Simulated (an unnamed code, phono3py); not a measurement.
# SrCl2 (Fm-3m): lattice thermal conductivity, part 4 of 6

Wanted: κ(T), lifetimes and mean free paths for SrCl2.

Measurements to reproduce:
- thermal conductivity 2.3 W/m/K near room temperature (given in “Predicting the lattice thermal conductivity of solids by solving the Boltzmann transport equation: AFLOW - AAPL an automated, accurate and efficient framework”, 2017, arXiv:1611.05481)

unnamed code; DFT r2SCAN, scalar-relativistic, plane waves, PAW.

So far. Step 4 (Relaxing to small residual forces and stress): The residual pressure is -0.0071 GPa, small enough for phonons. Step 5 (A first look at the harmonic spectrum): No mode is imaginary beyond numerical noise at the solved wavevectors. The relaxed cell has a = 6.995 Å (conventional setting).

**6. Third-order constants and the Boltzmann equation**

The supercell must be wider than twice the pair cutoff, and the number of displaced cells grows with the pairs inside it, which is where the cost lies.

Input file input.yaml:

```yaml
crystal:
  lattice:
    - [0.0, 3.4974590183, 3.4974590183]
    - [3.4974590183, 0.0, 3.4974590183]
    - [3.4974590183, 3.4974590183, 0.0]
  atoms:
    - { symbol: Sr, position: [0.0, 0.0, 0.0] }
    - { symbol: Cl, position: [0.25, 0.25, 0.25] }
    - { symbol: Cl, position: [0.75, 0.75, 0.75] }
kpoints:
  mp_grid: { grid: [4, 4, 4] }
hamiltonian:
  xc: r2scan
scf:
  occupations: { method: fixed }
output:
  eigenvalues: true
phonons:
  method: fd
  dielectric: true
  qmesh: [4, 4, 4]
  temperatures: { t_max: 1000, t_step: 50 }
  qpath:
    path:
      - [[0.0, 0.0, 0.0], [0.5, 0.0, 0.5], [0.625, 0.25, 0.625]]
      - [[0.375, 0.375, 0.75], [0.0, 0.0, 0.0], [0.5, 0.5, 0.5], [0.5, 0.25, 0.75], [0.5, 0.0, 0.5]]
    npoints: 10
  third_order: { supercell: [2, 2, 2], pair_cutoff: 3.179 }
  lattice_thermal_conductivity:
    qmesh: [9, 9, 9]
    temperatures: [50.0, 100.0, 150.0, 200.0, 300.0, 400.0, 500.0, 600.0, 800.0]
    isotope_mass_variance:
      - { species: Cl, variance: 0.0005827 }
      - { species: Sr, variance: 6.1e-05 }
```

Run with:

```sh
> dft run input.yaml --threads 4 --pin off --max-ram 16384MiB --backend cpu --events-out ev --progress --plain --runs-dir out
```

Numbers of over 12 decimals in the logs are rounded to 6 here.

What it wrote:

```text
[...]
Warning: phonons.dielectric: true without phonons.rigid_motions: the static dielectric tensor ε⁰ will be withheld (ε∞, Z* and the rows of modes are given); for a crystal or a slab, whose only rigid motions are the translations, set phonons.rigid_motions: translations
[...]
Crystal: 12 atoms, lattice volume = 342.253 Å³
Basis set: ecut = 500 eV, 8671 PW (Γ), FFT grids on a1, a2, −2a1−2a2+a3, exchange–correlation on 240×324×450 points (216 copies of the dense FFT grid, shifted against one another)
Bands: 60, of which v1, the nominal top of the filled ones, is band 48 counted from 1 (47 counted from 0)
Symmetry: 32 space group operations
k-points: 9 of 16
[...]
SCF iter   1: F=—  HF=-22922.863523 eV  |F-HF|=—  |Δ(HF+E_count)|=         —  Δρ=5.79e-8  dr2=1.41e-11  dr2_τ=6.32e-13  ethr=1.00e-12  ⟨swp⟩=3.0  Hψ=1356  notcnv=0
[...]
SCF iter   2: F=-22922.863523 eV  HF=-22922.863523 eV  |F-HF|=3.64e-12  |Δ(HF+E_count)|=    0.00e0  Δρ=2.20e-8  dr2=1.79e-12  dr2_τ=2.33e-13  ethr=1.00e-12  ⟨swp⟩=4.0  Hψ=1605  notcnv=0
SCF 1 converged in 2 iterations: F = -22922.863523 eV  dr2 = 1.79e-12
[...]
SCF iter   2: F=-22922.863523 eV  HF=-22922.863523 eV  |F-HF|=7.28e-12  |Δ(HF+E_count)|=  2.18e-11  Δρ=9.97e-9  dr2=2.88e-13  dr2_τ=6.44e-14  ethr=1.00e-12  ⟨swp⟩=3.9  Hψ=1609  notcnv=0
SCF 2 converged in 2 iterations: F = -22922.863523 eV  dr2 = 2.88e-13
Crystal: 3 atoms, lattice volume = 85.563 Å³
Basis set: ecut = 500 eV, 2109 PW (Γ), exchange–correlation on 160×160×160 points (64 copies of the dense FFT grid, shifted against one another)
Bands: 16, of which v1, the nominal top of the filled ones, is band 12 counted from 1 (11 counted from 0)
Symmetry: 48 space group operations
k-points: 13 of 64 (irreducible under 8 space group operations, time reversal used)
[...]
SCF iter   1: F=—  HF=-5730.715874 eV  |F-HF|=—  |Δ(HF+E_count)|=         —  Δρ=3.62e-7  dr2=6.62e-11  dr2_τ=1.88e-11  ethr=5.40e-8  ⟨swp⟩=4.5  Hψ=1997  notcnv=0  defer=21
eigensolver tolerance schedule: the retry pair's looser diagonalisation over-reported the residual by 195835.34 of it (diagonalisation noise at an unbounded share of the residual, at the tolerance the schedule requests for it); recorded, not acted on — ethr = c·dr2/N_el stays at c = 1.0e-1
[...]
SCF iter   2: F=—  HF=-5730.715881 eV  |F-HF|=—  |Δ(HF+E_count)|=   7.11e-6  Δρ=2.26e-7  dr2=3.90e-11  dr2_τ=1.64e-11  ethr=1.00e-12  ⟨swp⟩=9.5  Hψ=1395  notcnv=0
SCF iter   3: F=-5730.715881 eV  HF=-5730.715881 eV  |F-HF|=7.28e-12  |Δ(HF+E_count)|=  7.28e-12  Δρ=1.21e-7  dr2=8.44e-12  dr2_τ=2.64e-12  ethr=1.00e-12  ⟨swp⟩=1.2  Hψ=470  notcnv=0
SCF 3 converged in 3 iterations: F = -5730.715881 eV  dr2 = 8.44e-12
[...]
Symmetry: 1 space group operations
k-points: 10 of 16 (time reversal used)
[...]
SCF iter   6: F=-22922.863511 eV  HF=-22922.863511 eV  |F-HF|=1.09e-11  |Δ(HF+E_count)|=  1.13e-10  Δρ=3.30e-8  dr2=5.78e-12  dr2_τ=4.81e-13  ethr=1.00e-12  ⟨swp⟩=5.5  Hψ=3128  notcnv=0
SCF 4 converged in 6 iterations: F = -22922.863511 eV  dr2 = 5.78e-12
[...]
SCF iter   6: F=-22922.863513 eV  HF=-22922.863513 eV  |F-HF|=1.09e-11  |Δ(HF+E_count)|=  3.27e-11  Δρ=2.43e-8  dr2=3.29e-12  dr2_τ=2.05e-13  ethr=1.00e-12  ⟨swp⟩=6.0  Hψ=2934  notcnv=0
SCF 5 converged in 6 iterations: F = -22922.863513 eV  dr2 = 3.29e-12
[...]
SCF iter   3: F=-22922.863513 eV  HF=-22922.863513 eV  |F-HF|=3.64e-12  |Δ(HF+E_count)|=  1.46e-11  Δρ=3.04e-8  dr2=3.39e-12  dr2_τ=9.54e-13  ethr=1.00e-12  ⟨swp⟩=6.0  Hψ=2761  notcnv=0
SCF 6 converged in 3 iterations: F = -22922.863513 eV  dr2 = 3.39e-12
Basis set: ecut = 500 eV, 8579 PW (Γ), FFT grids on a1, a2, −a1+2a2+a3, exchange–correlation on 240×384×384 points (216 copies of the dense FFT grid, shifted against one another)
Symmetry: 16 space group operations
k-points: 7 of 16
SCF iter   1: F=—  HF=-22922.863523 eV  |F-HF|=—  |Δ(HF+E_count)|=         —  Δρ=3.39e-8  dr2=3.22e-12  dr2_τ=3.37e-13  ethr=1.00e-12  ⟨swp⟩=3.0  Hψ=1043  notcnv=0
[...]
SCF 7 converged in 2 iterations: F = -22922.863523 eV  dr2 = 4.71e-13
Symmetry: 2 space group operations
k-points: 7 of 16 (time reversal used)
[...]
SCF 8 converged in 7 iterations: F = -22922.863509 eV  dr2 = 5.22e-13
[...]
SCF 9 converged in 6 iterations: F = -22922.863513 eV  dr2 = 4.58e-12
[...]
SCF 10 converged in 6 iterations: F = -22922.863513 eV  dr2 = 3.38e-12
[...]
SCF 11 converged in 3 iterations: F = -22922.863513 eV  dr2 = 4.41e-12
[...]
SCF 12 converged in 6 iterations: F = -22922.863513 eV  dr2 = 2.46e-12
[...]
SCF 13 converged in 3 iterations: F = -22922.863513 eV  dr2 = 4.09e-12
Basis set: ecut = 500 eV, 8671 PW (Γ), FFT grids on a1, a2, −2a1+2a2+a3, exchange–correlation on 240×240×648 points (216 copies of the dense FFT grid, shifted against one another)
Symmetry: 64 space group operations
k-points: 6 of 16
[...]
SCF 14 converged in 2 iterations: F = -22922.863523 eV  dr2 = 4.11e-13
[...]
SCF 15 converged in 7 iterations: F = -22922.863511 eV  dr2 = 1.13e-12
[...]
SCF 16 converged in 6 iterations: F = -22922.863513 eV  dr2 = 3.14e-12
Basis set: ecut = 500 eV, 8669 PW (Γ), FFT grids on a1, a2, 2a1−a2+a3, exchange–correlation on 384×324×324 points (216 copies of the dense FFT grid, shifted against one another)
k-points: 5 of 16
[...]
SCF 17 converged in 2 iterations: F = -22922.863523 eV  dr2 = 3.16e-13
[...]
SCF 18 converged in 6 iterations: F = -22922.863511 eV  dr2 = 4.36e-12
k-points: 8 of 16 (time reversal used)
[...]
SCF 19 converged in 6 iterations: F = -22922.863513 eV  dr2 = 2.90e-12
[...]
SCF 20 converged in 3 iterations: F = -22922.863514 eV  dr2 = 3.27e-12
[...]
SCF iter   7: F=-45845.723558 eV  HF=-45845.723558 eV  |F-HF|=2.18e-11  |Δ(HF+E_count)|=   2.00e-9  Δρ=1.09e-7  dr2=1.51e-10  dr2_τ=1.08e-11  ethr=1.00e-12  ⟨swp⟩=5.0  Hψ=2573  notcnv=0
SCF 40 converged in 7 iterations: F = -45845.723558 eV  dr2 = 1.51e-10
[...]
SCF iter   7: F=-45845.721397 eV  HF=-45845.721397 eV  |F-HF|=8.00e-11  |Δ(HF+E_count)|=   1.87e-9  Δρ=1.13e-7  dr2=1.65e-10  dr2_τ=1.11e-11  ethr=1.00e-12  ⟨swp⟩=5.0  Hψ=2190  notcnv=0
SCF 41 converged in 7 iterations: F = -45845.721397 eV  dr2 = 1.65e-10
[...]
SCF iter   7: F=-45845.724222 eV  HF=-45845.724222 eV  |F-HF|=2.18e-11  |Δ(HF+E_count)|=  9.53e-10  Δρ=8.18e-8  dr2=8.52e-11  dr2_τ=5.97e-12  ethr=1.00e-12  ⟨swp⟩=4.0  Hψ=2424  notcnv=0
SCF 42 converged in 7 iterations: F = -45845.724222 eV  dr2 = 8.52e-11
[...]
SCF iter   7: F=-45845.724278 eV  HF=-45845.724278 eV  |F-HF|=7.28e-12  |Δ(HF+E_count)|=   1.27e-9  Δρ=9.54e-8  dr2=9.95e-11  dr2_τ=9.66e-12  ethr=1.00e-12  ⟨swp⟩=4.5  Hψ=2477  notcnv=0
SCF 43 converged in 7 iterations: F = -45845.724278 eV  dr2 = 9.95e-11
[...]
SCF iter   7: F=-45845.724068 eV  HF=-45845.724068 eV  |F-HF|=3.64e-11  |Δ(HF+E_count)|=   1.70e-9  Δρ=1.07e-7  dr2=1.36e-10  dr2_τ=1.25e-11  ethr=1.00e-12  ⟨swp⟩=4.8  Hψ=3317  notcnv=0
SCF 44 converged in 7 iterations: F = -45845.724068 eV  dr2 = 1.36e-10
[...]
SCF iter   7: F=-45845.723708 eV  HF=-45845.723708 eV  |F-HF|=2.91e-11  |Δ(HF+E_count)|=   1.46e-9  Δρ=1.03e-7  dr2=1.23e-10  dr2_τ=1.24e-11  ethr=1.00e-12  ⟨swp⟩=4.9  Hψ=3296  notcnv=0
SCF 45 converged in 7 iterations: F = -45845.723708 eV  dr2 = 1.23e-10
[...]
SCF iter   7: F=-45845.723503 eV  HF=-45845.723503 eV  |F-HF|=2.91e-11  |Δ(HF+E_count)|=   1.98e-9  Δρ=1.06e-7  dr2=1.31e-10  dr2_τ=1.15e-11  ethr=1.00e-12  ⟨swp⟩=4.7  Hψ=2479  notcnv=0
SCF 46 converged in 7 iterations: F = -45845.723503 eV  dr2 = 1.31e-10
SCF converged after 2 iterations
Free energy (F): -22922.863523 eV
[...]
Internal energy: -22922.863523 eV  (E = F + TS)
E sigma→0 (E₀):  -22922.863523 eV
Fermi energy:    2.651744 eV
[...]
--- Band table (eV; the first three rows and the last of 9) ---
  k-point 0: bands = [... 44 lower, 2.3092, 2.3857, 2.3857, 2.6517, 8.5899, 8.6455, 9.3517, 9.3517, ... 8 higher]
  k-point 1: bands = [... 44 lower, 2.0781, 2.0781, 2.1924, 2.1924, 9.2380, 9.2380, 9.6417, 9.6417, ... 8 higher]
  k-point 2: bands = [... 44 lower, 2.3225, 2.3225, 2.3225, 2.3225, 9.2808, 9.2808, 9.9233, 9.9233, ... 8 higher]
  k-point 8: bands = [... 44 lower, 2.3561, 2.3561, 2.5464, 2.5464, 9.3386, 9.3386, 9.9587, 9.9587, ... 8 higher]
--- Phonons: 17 displaced members + 5 references (amplitude of the first 0.0025 Å, Σ member SCF iterations 89) ---
  ASR residual: 5.910e-4 → 0.000e0 eV/Å²; symmetrization residual: 1.162e-4 eV/Å²
  largest component of a force at the reference: 5.3e-8 eV/Å
  ASR residual per site (eV/Å²): 2.97e-4 5.91e-4 5.91e-4
  Γ frequencies (cm⁻¹): 0.00 0.00 0.00 139.43 139.43 139.43 183.12 183.12 183.12
  Unit cell's response to a homogeneous field, on a k mesh of 4×4×4: 1 representative field direction (Σ response iterations 7)
  ε∞ (high-frequency dielectric tensor):
        2.759718    -0.000000     0.000000
        0.000000     2.759718    -0.000000
        0.000000     0.000000     2.759718
  ε⁰ (static dielectric tensor): not given — the deck does not say what the cell's rigid motions are, and on a molecule in a box or a wire the rigid rotations would enter the sum over the modes at Γ. For a crystal or a slab, whose only rigid motions are the translations, set phonons.rigid_motions: translations.
  Born effective charges Z* (e; rows j = field, columns β = displacement):
    site 0:
         2.45956    0.00000    0.00000
        -0.00000    2.45956   -0.00000
         0.00000    0.00000    2.45956
    site 1:
        -1.22978    0.00000    0.00000
         0.00000   -1.22978    0.00000
         0.00000   -0.00000   -1.22978
    site 2:
        -1.22978    0.00000    0.00000
         0.00000   -1.22978    0.00000
         0.00000   -0.00000   -1.22978
  Z* charge neutrality: 5.080e-5 e pre-enforcement
  k-mesh period / interband length: 19.8 Å / 1.15 Å = 17.27 at k = (0.0000, 0.0000, 0.0000), direct gap 6.281 eV — 14 or more, which is no proof of convergence
  optical modes at Γ without the LO–TO term, one row a degenerate level:
      ω (cm⁻¹)  modes    IR ((D/Å)²/amu)
        139.43      3            10.6840
        183.12      3             0.0000
  optical modes at Γ + LO–TO along q̂ = [1.0000, 0.0000, 0.0000]:
      ω (cm⁻¹)  modes    IR ((D/Å)²/amu)
        139.43      2             7.1226
        183.12      3             0.0000
        227.18      1             3.5613
  optical modes at Γ + LO–TO along q̂ = [0.0000, 1.0000, 0.0000]:
      ω (cm⁻¹)  modes    IR ((D/Å)²/amu)
        139.43      2             7.1226
        183.12      3             0.0000
        227.18      1             3.5613
  optical modes at Γ + LO–TO along q̂ = [0.0000, 0.0000, 1.0000]:
      ω (cm⁻¹)  modes    IR ((D/Å)²/amu)
        139.43      2             7.1226
        183.12      3             0.0000
        227.18      1             3.5613
--- Phonons (by wavevector): 8 wavevectors in 5 supercells ---
  supercell 1 (4 cells, vectors [1, 0, 0], [-1, 1, 1], [0, 0, 4] in multiples of the cell's): 3 displaced members by 0.0025 Å; free energy -22922.863523 eV; taken off its force constants: by the sum rule 8.5e-4, by the symmetrisation 1.2e-4 eV/Å²
  symmetry images taken by strict's conditions (phonons.symmetry_images: auto; settled by no image being taken that strict refuses)
[...]
q = [0.0000, 0.0000, 0.0000] (star 1, supercell 1; hermiticity 6.42e-18, symmetrization 2.95e-5): 0.00 0.00 0.00 139.43 139.43 139.43 183.12 183.12 183.12
[...]
joined force constants: q→R imaginary residual 4.19e-18
[...]
--- Third-order force constants: 21 member SCFs in a 2×2×2 supercell (pair cutoff 3.179 Å, amplitude 0.03 Å, SCF threshold 1.00e-9 eV, Σ member SCF iterations 145) ---
[...]
51 force-constant blocks with the first atom in the home cell, fitted with 9 parameters over 4 symmetry orbits; no atom triplet left out
  sum-rule residual: 5.772e-1 → 6.221e-15 eV/Å³; symmetrization residual: 1.629e-3 eV/Å³; largest sum-rule correction relative to its orbit: 1.004e-1, on the orbit of the block of home site 1 with site 1 of cell (0, 0, 0) and site 1 of cell (0, 0, 0), whose norm before the correction was 1.483e1 eV/Å³
--- Lattice thermal conductivity: 9×9×9 mesh (35 irreducible points), tetrahedron method ---
  three-phonon and isotope scattering only; four-phonon, boundary and, in a metal, phonon-electron scattering are left out
  each conductivity is what the modes' populations carry and what the coherences between them add
  conductivity (a third of the tensor's trace), W/(m K), in the relaxation-time approximation and from the full solution:
       T (K)   relaxation time   full solution  iterations             ending  least Ritz value
       50.00           25.9317         26.1296           6          converged          7.792e-1
      100.00           10.1095         10.2305           7          converged          7.640e-1
      150.00            6.6496          6.7315           7          converged          7.579e-1
      200.00            5.0277          5.0896           7          converged          7.549e-1
      300.00            3.4291          3.4708           7          converged          7.520e-1
      400.00            2.6307          2.6621           7          converged          7.506e-1
      500.00            2.1502          2.1755           7          converged          7.498e-1
      600.00            1.8288          1.8499           7          converged          7.493e-1
      800.00            1.4248          1.4408           7          converged          7.486e-1
```

It took 20 min on 4 threads of Arm Neoverse V1, shared host; peak memory 8.8 GiB; 79 min of CPU time.

The run finished. A setting was moved off its sound value on purpose, so it serves as a test and not as the result.

The fault put into the input: a cutoff that holds one neighbour distance alone, with which κ at 300 K comes out at 3.43 W/(m K) (third-order constants and lattice thermal conductivity).

[end of part 4 of 6]

[Logs are printed without paths, hosts, clocks, repeated set-up lines and the standing remarks that a program may print on its own settings, such as how far it seeks lower states.]

[Hosts, paths, dates, database ids (printed as entryN), source tags and the programs' standing remarks are cut or masked in the printed files.]

[A step with changed settings may run another functional than the one named; its input shows which.]

[Pressures of single members of a volume series are the stress at the run's cutoff; with an incomplete basis they can lie off −dE/dV of the same runs, and they are not shown converged.]
